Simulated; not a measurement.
System: CaFeAsF, space group Pmmn.

```
Ca Fe As F
1.0
     3.93334    0.00000    0.00000
     0.00000    3.98128    0.00000
     0.00000    0.00000    9.01892
Ca Fe As F
2 2 2 2
Direct
  0.50000 0.00000 0.14410
  0.00000 0.50000 0.85591
  0.50000 0.50000 0.49186
  0.00000 0.00000 0.50814
  0.50000 0.00000 0.68090
  0.00000 0.50000 0.31910
  0.50000 0.50000 0.00055
  0.00000 0.00000 0.99945
```

Computed with an electronic-structure code: PBE; plane-wave spin-polarised DFT, collinear, PAW, self-consistent single point; PAW set soft_1. Run with cutoff 420 eV, 8×8×4 k-mesh, Fermi-Dirac occupations, smearing width 0.05 eV, search for lower states off, initial order antiferro +-, supercell matrix ([1, 0, 0], [0, 1, 0], [0, 0, 1]), start orbitals atoms, PAW set soft 1, starting moments 0 0 2.8 -2.8 0 0 0 0 μB. Functional: PBE. The cell is a computed entry of a database, at its computed volume; whether it is the phase that this substance takes at low temperature was not checked, so the results belong to this structure alone. The program's own search for lower states was off in the run that this rests on. This state has no gap, for one spin at least.

Question: Predict the site moment.

Opposed moments of equal size cancel, so the cell has no net moment. Symmetry leaves 4 kinds of site among the 8 atoms, and equivalent atoms carry values of equal size. Of the site moment by atom, the largest in size is -2.53 μB, on Fe4.

Site moment by atom:

```tsv
atom	site moment (μB)
Ca1	0.00
Ca2	0.00
Fe3	2.53
Fe4	-2.53
As5	0.00
As6	0.00
F7	0.00
F8	0.00
```

The run (SCF, PBE, spin-polarised, CaFeAsF, 8 atoms, k-mesh 8×8×4, cutoff 420 eV) took 49 s on 8 threads of Arm Neoverse V1, shared host.

[Logs and program files are shortened in this print: banners, set-up blocks, solver, clock and traceback lines can be left out without a mark of their own.]

[Logs are printed without paths, hosts, clocks, repeated set-up lines and the standing remarks that a program may print on its own settings, such as how far it seeks lower states.]

[Hosts, paths, dates, database ids (printed as entryN), source tags and the programs' standing remarks are cut or masked in the printed files.]

[Where a cell is said to come from a database of computed structures, the database is the Materials Project.]
